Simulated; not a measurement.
# Bands by layer and vacuum level of monolayer TiCl3, part 2 of 3

Wanted: the bands by layer, the work function or ionisation potential, and valence spectra of monolayer TiCl3.

DFT, LDA, plane-wave PAW, default files, scalar-relativistic.

So far, work function, upper face (eV): step 3 (relaxation) 5.22.

## 4. Bands by layer

The main run: bands along the zone's path, the projected DOS and the planar potential.

File input.yaml:

```yaml
crystal:
  lattice:
    - [6.1384767302, 0.0, 0.0]
    - [-3.0692383651, 5.3160767889, 0.0]
    - [0.0, 0.0, 17.8185151666]
  atoms:
    - { symbol: Cl, position: [0.9999984094, 0.6460576293, 0.5746874773] }
    - { symbol: Cl, position: [0.6460592199, 1.5906e-06, 0.5746874773] }
    - { symbol: Cl, position: [0.3539423707, 0.3539407801, 0.5746874773] }
    - { symbol: Ti, position: [0.3333333333, 0.6666666667, 0.5], spin: -0.6 }
    - { symbol: Ti, position: [0.6666666667, 0.3333333333, 0.5], spin: 0.6 }
    - { symbol: Cl, position: [0.3539423707, 1.5906e-06, 0.4253125227] }
    - { symbol: Cl, position: [0.9999984094, 0.3539407801, 0.4253125227] }
    - { symbol: Cl, position: [0.6460592199, 0.6460576293, 0.4253125227] }
magnetization:
  spin_polarized: true
kpoints:
  mp_grid: { grid: [6, 6, 1] }
scf:
  occupations: { method: fermi_dirac, width: 0.05 }
  n_extra_bands: 12
hamiltonian:
  xc: lda
  pseudopotentials: { kind: paw }
output:
  forces: true
  write_potential: true
  volumetric_format: []
  efg: { contact_densities: true }
  dos:
    projected: true
    de: 0.05
    e_range: [-30, 12]
    method: { smearing: { sigma: 0.15, scheme: gaussian } }
  eigenstates:
    kpoints:
      - [0.33333333, 0.33333333, 0.0]
      - [0.31666667, 0.31666667, 0.0]
      - [0.3, 0.3, 0.0]
      - [0.28333333, 0.28333333, 0.0]
      - [0.26666667, 0.26666667, 0.0]
      - [0.25, 0.25, 0.0]
      # [... 40 more points ...]
      - [0.36666667, 0.26666667, 0.0]
      - [0.35, 0.3, 0.0]
    e_range: [-8.0, 4.0]
    unfold:
      supercell_matrix: [[1, 0, 0], [0, 1, 0], [0, 0, 1]]
      layers:
        axis: 3
        edges: [0.200827, 0.443984, 0.466327, 0.533673, 0.556015, 0.799172]
```

Started as:

```sh
> dft run input.yaml --threads 2 --pin off --max-ram 6144MiB --backend cpu --events-out ev --progress --plain --runs-dir out
```

Run time: 2.6 min. Hardware: 2 threads of Arm Neoverse V2, shared host; peak memory 1.6 GiB; 5.1 min of CPU time.

This step gave:

* free energy: -11177.5324 eV
* energy at zero smearing: -11177.5076 eV
* magnetization: 2.000 μB
* site moments: 0.002275, 0.002275, 0.002275, 0.7506, 0.7506, 0.002275, 0.002275, 0.002275 μB
* share of occupied states in no projected shell: 0.0058 of the occupied states in the window
* DOS at the Fermi level: 6.546 states/eV/cell

A(k,E), total, spin up over k along the path and E. Zero: Fermi level.

Values in eV⁻¹, 12 rows by 16 columns, each cell a mean:
```
3.21 3.16 3.10 3.12 3.24 3.36 3.41 3.39 3.30 3.17 3.08 3.05 3.05 3.08 3.16 3.21
1.21 1.26 1.31 1.29 1.16 1.03 0.98 1.00 1.09 1.23 1.33 1.37 1.37 1.34 1.26 1.21
3.15 3.26 3.42 3.53 3.53 3.40 3.30 3.34 3.47 3.51 3.50 3.47 3.46 3.41 3.27 3.15
3.13 3.03 2.89 2.79 2.80 2.93 3.03 2.99 2.87 2.81 2.81 2.82 2.83 2.88 3.02 3.13
0.33 0.33 0.32 0.31 0.31 0.31 0.32 0.32 0.31 0.31 0.32 0.33 0.33 0.33 0.33 0.33
0.33 0.34 0.34 0.34 0.36 0.38 0.41 0.40 0.37 0.35 0.35 0.35 0.36 0.35 0.34 0.33
2.94 2.95 3.02 3.16 3.50 3.88 3.96 3.93 3.68 3.14 2.96 3.01 3.08 3.09 3.06 2.95
5.76 5.53 5.27 5.28 4.65 3.86 3.56 3.68 4.27 5.23 5.52 5.19 4.90 5.03 5.48 5.75
3.78 4.07 4.28 4.07 4.32 4.75 4.95 4.87 4.54 4.15 4.17 4.48 4.69 4.53 4.05 3.78
5.75 5.51 5.38 5.39 5.41 5.37 5.34 5.35 5.39 5.40 5.34 5.35 5.39 5.42 5.54 5.76
1.35 1.51 1.62 1.65 1.65 1.65 1.66 1.66 1.64 1.62 1.56 1.50 1.47 1.48 1.46 1.35
0.19 0.20 0.20 0.21 0.21 0.21 0.21 0.21 0.21 0.21 0.21 0.21 0.21 0.21 0.20 0.19
```
Columns: k along the path (Å⁻¹) from 0 to 1.61; rows upwards: E (eV) from -7.7 to 2.65.

A(k,E), total, spin dn over k along the path and E. Zero: Fermi level.

Ten even steps from '_' (0.14 eV⁻¹) to '@' (6.79 eV⁻¹), each cell a mean:
```
######################%%%%%%%%##############################
::::::::::::::::::..............::::::::::::::::::::::::::::
::::::::::..............................::::::::::::::::::::
++++++****######%%%%%%%%%%%%%%%%%%########************++++++
########**********************************************######
..............______________________........................
____________________________________________________________
____________________________________________________________
____________________________________________________________
____________________________________________________________
____________________________________________________________
..............::::::----------::::::::::::::::::::::::......
%%%%%%%%%%%%%%%%@@@@%%%%%%%%%%%%%%%%################%%%%%%%%
@@@@%%%%%%######**++++++++++++++**##%%@@%%%%########%%@@@@@@
++++******************************************####****++++++
====++++++++++++++****######****++++++****########**++++====
@@@@%%%%%%%%%%%%%%%%%%########%%%%%%%%%%%%%%%%%%%%%%%%@@@@@@
%%%%%%############%%%%%%%%%%%%%%%%####################%%%%%%
--------==----------==========--------------::::------------
________________________________________..........__________
____________________________________________________________
____________________________________________________________
```
Columns: k along the path (Å⁻¹) from 0 to 1.61; rows upwards: E (eV) from -7.7 to 2.65.

A(k,E), top over k along the path and E. Zero: Fermi level.

Values in eV⁻¹, 12 rows by 16 columns, each cell a mean:
```
0.82 0.81 0.81 0.81 0.83 0.85 0.85 0.85 0.84 0.82 0.81 0.80 0.80 0.81 0.82 0.82
0.32 0.34 0.36 0.36 0.34 0.31 0.30 0.31 0.33 0.36 0.37 0.37 0.37 0.36 0.34 0.32
0.61 0.62 0.62 0.63 0.62 0.61 0.60 0.61 0.62 0.62 0.62 0.63 0.63 0.62 0.62 0.61
0.38 0.36 0.33 0.30 0.29 0.28 0.28 0.28 0.29 0.30 0.31 0.32 0.32 0.33 0.36 0.38
0.10 0.10 0.10 0.10 0.10 0.10 0.10 0.10 0.10 0.10 0.10 0.10 0.10 0.10 0.10 0.10
0.19 0.19 0.19 0.20 0.21 0.23 0.25 0.24 0.22 0.21 0.20 0.21 0.21 0.20 0.20 0.19
2.07 2.10 2.17 2.27 2.51 2.76 2.81 2.79 2.63 2.24 2.11 2.16 2.21 2.21 2.16 2.08
3.88 3.74 3.54 3.53 3.11 2.58 2.40 2.47 2.85 3.51 3.71 3.49 3.30 3.41 3.70 3.87
2.46 2.58 2.72 2.63 2.73 2.95 3.06 3.01 2.84 2.65 2.67 2.87 3.03 2.90 2.61 2.46
3.41 3.28 3.17 3.13 3.20 3.25 3.26 3.26 3.23 3.15 3.10 3.10 3.09 3.11 3.23 3.40
0.70 0.81 0.91 0.94 0.95 0.94 0.94 0.94 0.94 0.94 0.91 0.89 0.87 0.87 0.81 0.70
0.11 0.11 0.12 0.12 0.12 0.12 0.12 0.12 0.12 0.12 0.12 0.12 0.12 0.12 0.11 0.11
```
Columns: k along the path (Å⁻¹) from 0 to 1.61; rows upwards: E (eV) from -7.7 to 2.65.

A(k,E), middle over k along the path and E. Zero: Fermi level.

Values in eV⁻¹, 12 rows by 16 columns, each cell a mean:
```
4.34 4.31 4.28 4.29 4.37 4.46 4.49 4.48 4.42 4.33 4.27 4.25 4.24 4.26 4.31 4.34
2.53 2.57 2.61 2.57 2.43 2.27 2.21 2.23 2.35 2.52 2.63 2.66 2.67 2.63 2.57 2.53
4.79 4.87 4.99 5.10 5.18 5.17 5.13 5.15 5.17 5.11 5.04 4.99 4.97 4.95 4.87 4.79
2.24 2.18 2.09 2.04 2.06 2.17 2.26 2.22 2.12 2.07 2.07 2.08 2.09 2.11 2.18 2.24
0.24 0.24 0.24 0.23 0.23 0.23 0.23 0.23 0.23 0.23 0.24 0.24 0.25 0.24 0.24 0.24
0.16 0.15 0.15 0.15 0.16 0.16 0.16 0.16 0.16 0.15 0.15 0.15 0.16 0.16 0.16 0.16
0.83 0.81 0.78 0.78 0.83 0.88 0.89 0.89 0.85 0.76 0.71 0.72 0.73 0.75 0.80 0.83
1.52 1.51 1.48 1.51 1.44 1.30 1.23 1.26 1.38 1.54 1.56 1.49 1.44 1.47 1.52 1.52
1.64 1.65 1.70 1.71 1.75 1.86 1.93 1.90 1.80 1.72 1.73 1.75 1.78 1.74 1.66 1.65
2.26 2.23 2.19 2.15 2.13 2.10 2.08 2.09 2.11 2.13 2.15 2.19 2.20 2.19 2.21 2.25
0.44 0.49 0.52 0.53 0.52 0.52 0.52 0.52 0.52 0.52 0.52 0.51 0.51 0.51 0.49 0.44
0.08 0.08 0.08 0.08 0.08 0.08 0.08 0.08 0.08 0.08 0.08 0.08 0.08 0.08 0.08 0.08
```
Columns: k along the path (Å⁻¹) from 0 to 1.61; rows upwards: E (eV) from -7.7 to 2.65.

Peaks of A(k,E) at the labelled points: for each region the eleven nearest the zero at most, each over 6 % of that point's highest, and the highest may be left out; weight and spread sum the levels within three half widths or 0.3 eV, so near peaks share levels. Peaks of the spectral function, the first 40 of 99 rows:

```tsv
point	weight on	E (eV)	A (1/eV)	weight near the peak	rms spread of levels (eV)
K	total	-5.06	16.4	10	0.17
K	total	-4.28	6.96	4	0.184
K	total	-3.8	14.58	10	0.155
K	total	-3.56	14.2	16	0.265
K	total	-3.28	13.9	10	0.158
K	total	-0.16	6.12	4	0.132
K	total	0.08	6.811	8	0.278
K	total	0.48	10.58	8	0.243
K	total	1.22	5.593	3	0.19
K	total	1.98	8.587	7	0.204
K	total	2.4	8.766	7	0.213
K	top	-5.5	3.886	3.362	0.263
K	top	-5.06	4.901	3.014	0.174
K	top	-4.28	2.183	1.315	0.183
K	top	-3.8	4.948	3.471	0.156
K	top	-3.56	4.907	5.48	0.264
K	top	-3.28	4.675	3.424	0.158
K	top	-0.18	0.682	0.38	0.127
K	top	0.48	0.978	0.642	0.213
K	top	1.22	0.42	0.163	0.154
K	top	2	1.006	0.807	0.199
K	top	2.42	1.017	0.866	0.216
K	middle	-5.54	2.413	2.623	0.3
K	middle	-5.08	3.479	2.062	0.158
K	middle	-4.3	1.293	0.615	0.172
K	middle	-3.8	1.944	1.186	0.146
K	middle	-3.26	1.814	1.196	0.157
K	middle	-0.16	3.775	2.662	0.131
K	middle	0.08	4.776	5.291	0.27
K	middle	0.48	7.016	5.639	0.254
K	middle	1.22	3.953	2.289	0.195
K	middle	1.98	5.455	4.457	0.206
K	middle	2.4	5.567	4.377	0.212
Γ	total	-4.6	8.559	12	0.316
Γ	total	-4.26	10.17	6	0.163
Γ	total	-3.72	7.471	4	0.139
Γ	total	-3.24	12.6	10	0.187
Γ	total	-3	11.56	8	0.133
Γ	total	0	8.393	6	0.164
Γ	total	0.32	7.463	9	0.309
```

The DOS has structure finer than the step of the table below, so its rows give means over 1 eV, whole bins alone (the curve runs from -18.6 to 4.97 eV). Peaks (eV: height): total -15.8: 28.8, -5.5: 18.0, -3.2: 15.4, 2.0: 11.6; Cl 3p -5.5: 15.6, -3.8: 12.5, -3.2: 14.8, 2.0: 2.83; Ti 3d -5.0: 2.45, 0.5: 9.68, 2.0: 7.91, 2.5: 7.53; Ti 4p* -5.5: 0.269, 2.4: 0.435, 4.3: 0.530; Ti 4s -16.5: 0.911, -6.2: 0.734, 4.3: 0.477, 4.8: 0.463.

* holds the states left over by the projection beside any projected weight of its own. Table of DOS by E, zero at the Fermi level; means over each step; values in states/eV/cell:

```tsv
E (eV)	total	Cl 3p	Ti 3d	Ti 4p*	Ti 4s	Cl 3s
-18	0	0	0	0	0	0
-17	1.01	0.00845	0.00278	0.00137	0.217	0.778
-16	11.0	0.0578	0.342	0.0408	0.312	10.2
-15	0.0240	6.8e-5	9.9e-4	7.8e-5	8.1e-6	0.0228
-14	0	0	0	0	0	0
-13	0	0	0	0	0	0
-12	0	0	0	0	0	0
-11	0	0	0	0	0	0
-10	0	0	0	0	0	0
-9	0	0	0	0	0	0
-8	0	0	0	0	0	0
-7	0.0436	0.0341	0.00299	3.6e-4	0.00532	8.4e-4
-6	7.23	5.92	0.671	0.0822	0.405	0.149
-5	11.0	9.10	1.66	0.134	0.0428	0.0721
-4	10.3	9.38	0.712	0.0832	0.0298	0.0647
-3	7.46	7.20	0.190	0.0430	0.0105	0.0125
-2	0	0	0	0	0	0
-1	0.0123	0.00132	0.0107	2.4e-4	7.9e-5	0
0	6.34	0.787	5.41	0.116	0.0209	0.00653
1	5.64	0.601	4.90	0.114	0.0165	0.00537
2	6.77	1.60	4.69	0.261	0.00593	0.213
3	1.24	0.271	0.874	0.0475	7.5e-4	0.0422
4	0.385	0.0178	6.6e-4	0.170	0.156	0.0408
```

Sums over each group's atoms; a table of it gives point samples, which can step over narrow peaks. DOS of the group against E, zero at the Fermi level; values in states/eV:

```tsv
E (eV)	layer 1: Cl 3p	layer 3: Cl 3p	layer 2: Ti 3d	layer 2: Ti 4s	layer 1: Cl 3s	layer 3: Cl 3s
-18	0	0	0	0	0	0
-16	0.0472	0.0472	0.565	0.258	8.36	8.36
-14	0	0	0	0	0	0
-12	0	0	0	0	0	0
-10	0	0	0	0	0	0
-8	0	0	0	0	0	0
-6	2.12	2.12	0.411	0.488	0.0952	0.0952
-4	5.06	5.06	0.714	0.0421	0.0349	0.0349
-2	0	0	0	0	0	0
0	0.409	0.409	5.76	0.0178	0.00340	0.00340
2	1.28	1.28	7.13	0.00723	0.168	0.168
4	0.00567	0.00567	1.6e-4	0.109	0.0152	0.0152
```

Simulated valence spectra by photon energy, shown to 13 eV, since a deeper line would dwarf them at some energies; the 100 % can be that line's tail at the edge; this run's widths, added to any smearing of the DOS itself: Gaussian 0.35 eV, Lorentzian 0.2 eV. Intensity against binding energy, zero at the Fermi level; values in % of the maximum within 13 eV:

```tsv
binding energy (eV)	21.2 eV	60 eV	1486.7 eV	5950 eV
-1.0	0.718	1.64	0.523	0.531
-0.5	1.93	5.67	1.04	0.869
0.0	17.9	61.5	7.29	4.56
0.5	9.17	30.4	4.01	2.75
1.0	1.79	3.70	1.35	1.29
1.5	1.74	2.14	1.66	1.67
2.0	2.73	2.45	2.78	2.77
2.5	7.68	5.59	8.00	7.70
3.0	59.9	39.4	62.7	59.1
3.5	92.6	64.7	96.4	91.7
4.0	81.2	65.0	83.7	81.7
4.5	60.1	57.9	60.4	60.0
5.0	86.6	94.1	83.9	81.7
5.5	97.5	94.6	98.5	99.5
6.0	46.0	41.9	51.9	64.0
6.5	14.4	12.6	16.5	20.8
7.0	2.96	2.75	3.30	4.01
7.5	1.52	1.44	1.73	2.18
8.0	0.979	0.952	1.18	1.59
8.5	0.697	0.695	0.903	1.34
9.0	0.527	0.541	0.751	1.23
9.5	0.414	0.443	0.667	1.21
10.0	0.335	0.378	0.627	1.26
10.5	0.277	0.336	0.621	1.37
11.0	0.233	0.311	0.648	1.55
11.5	-	0.301	0.711	1.82
12.0	-	0.307	0.821	2.23
12.5	-	0.331	1.00	2.85
```

Maxima picked by a test of local sharpness, so broad peaks and shoulders can be missing; peaks within 0.45 eV of a curve's cut are left out. Valence peaks, by row:

```tsv
photon energy (eV)	binding energy (eV)	height (% of the maximum within 13 eV)	main shell	its share (%)
21.2	5.4	100	Cl 3p	87.74
21.2	3.35	94.76	Cl 3p	96.77
21.2	0.15	22.78	Ti 3d	85.18
60	15.85	84.15	Cl 3s	82.17
60	5.25	100	Ti 3d	51.59
60	3.85	66.51	Cl 3p	70.62
60	0.15	78.39	Ti 3d	97.48
1487	15.9	373.3	Cl 3s	99.29
1487	5.45	100	Cl 3p	92.82
1487	3.35	98.88	Cl 3p	98.06
1487	0.15	9.178	Ti 3d	57.93
5950	15.9	1184	Cl 3s	99.6
5950	5.5	100	Cl 3p	85.2
5950	3.35	93.7	Cl 3p	96.16
5950	0.15	5.699	Cl 3p	57.98
```

From the Fermi level. Planar mean, electrostatic potential against z:

```tsv
z (Å)	planar mean, electrostatic potential (eV)
0.0	5.22
0.5	5.22
1.0	5.22
1.5	5.22
2.0	5.22
2.5	5.22
3.0	5.22
3.5	5.22
4.0	5.22
4.5	5.22
5.0	5.21
5.5	5.18
6.0	5.02
6.5	4.11
7.0	-0.765
7.5	-6.61
8.0	-5.66
8.5	-3.97
9.0	-4.48
9.5	-4.00
10.0	-6.63
10.5	-5.21
11.0	1.85
11.5	4.62
12.0	5.11
12.5	5.20
13.0	5.21
13.5	5.22
14.0	5.22
14.5	5.22
15.0	5.22
15.5	5.22
16.0	5.22
16.5	5.22
17.0	5.22
17.5	5.22
```

The intensity has structure finer than the step of the table below, so its rows give means over 1 eV, whole bins alone (the curve runs from -18.6 to 1.38 eV). Peaks (eV: height): Cl K-beta -3.7: 99.9; Cl K-beta, E along x -5.2: 96.9; Cl K-beta, E along y -5.2: 96.9; Cl K-beta, E along z -3.7: 110; Cl L2,3 -15.9: 99.8.

Shapes are the site's partial DOS without matrix elements, which overweights lines from ligand s bands. The intensity by emission energy less the core level's binding energy, zero at the Fermi level; means over each step; values in % of the unpolarised maximum:

```tsv
emission energy less the core level's binding energy (eV)	Cl K-beta	Cl K-beta, E along x	Cl K-beta, E along y	Cl K-beta, E along z	Cl L2,3	Ti L-alpha
-18	0.242	0.235	0.235	0.256	0.591	0.263
-17	0.414	0.372	0.372	0.500	14.3	1.98
-16	0.671	0.596	0.596	0.822	79.6	14.9
-15	0.476	0.456	0.456	0.516	16.2	4.36
-14	0.458	0.457	0.457	0.461	0.533	0.398
-13	0.558	0.561	0.561	0.553	0.195	0.241
-12	0.720	0.726	0.726	0.707	0.105	0.232
-11	0.974	0.987	0.987	0.949	0.0665	0.274
-10	1.41	1.43	1.43	1.36	0.0467	0.367
-9	2.24	2.30	2.30	2.13	0.0361	0.561
-8	4.37	4.56	4.56	4.00	0.0330	1.07
-7	15.0	16.3	16.3	12.5	0.166	5.17
-6	60.7	63.4	63.4	55.3	1.23	45.8
-5	90.9	92.8	92.8	87.1	0.907	88.5
-4	94.9	90.8	90.8	103	0.607	46.4
-3	67.8	64.9	64.9	73.6	0.170	15.5
-2	14.8	14.3	14.3	15.7	0.0178	3.24
-1	5.06	4.74	4.74	5.58	0.0160	23.8
0	3.73	3.22	3.22	4.37	0.0295	75.8
```

Broadened DOS, unweighted empty DOS against E, zero at the Fermi level; read off at these points:

```tsv
E (eV)	broadened DOS, unweighted empty DOS (states/eV/cell)
-0.93	8.1e-5
-0.72	0.00316
-0.53	0.0571
-0.42	0.184
-0.23	1.11
-0.03	3.52
0.17	6.62
0.38	8.59
0.47	8.82
0.57	8.59
0.68	8.07
0.88	6.75
1.07	5.33
1.27	3.52
1.48	2.20
1.68	3.29
1.77	4.75
1.98	7.70
2.17	8.82
2.38	8.15
2.58	5.66
2.77	2.43
2.88	1.28
3.08	0.221
3.27	0.0205
3.48	0.00928
3.67	0.0525
3.88	0.201
3.98	0.328
4.17	0.616
4.38	0.813
```

Recipe: projected DOS times atomic cross section and asymmetry factor (unpolarised light, 54.7° from the beam), occupied states only, Fermi edge at 300 K, a Lorentzian width of 0.2 eV growing by 0 eV per eV of binding energy, and a resolution of 0.35 eV. Each atom is damped by exp[−depth/(λ cos θ)], θ = 0° from the normal, λ from the universal curve. Curves are cut 10 eV under the photon energy, above any shell that the free atom's threshold puts out of reach, or at the lower edge of the window: 11.2 eV at 21.2 eV, 18.6 eV at 60 eV, 18.6 eV at 1486.7 eV and 18.6 eV at 5950 eV. A star in tables and legends marks shells that hold the states left over by the projection (0.6 % of the filled ones), a stand-in for orbitals that the files don't project on. Matrix elements of the solid and inelastic losses aren't modelled, nor non-dipole terms, which matter above 3 keV.

[end of part 2 of 3]

[Logs are printed without paths, hosts, clocks, repeated set-up lines and the standing remarks that a program may print on its own settings, such as how far it seeks lower states.]

[Hosts, paths, dates, database ids (printed as entryN), source tags and the programs' standing remarks are cut or masked in the printed files.]

[Maps of the electrostatic potential energy from the program leave out the sawtooth potential of an applied field or a dipole correction, so their vacuum need not be flat; work functions include it.]
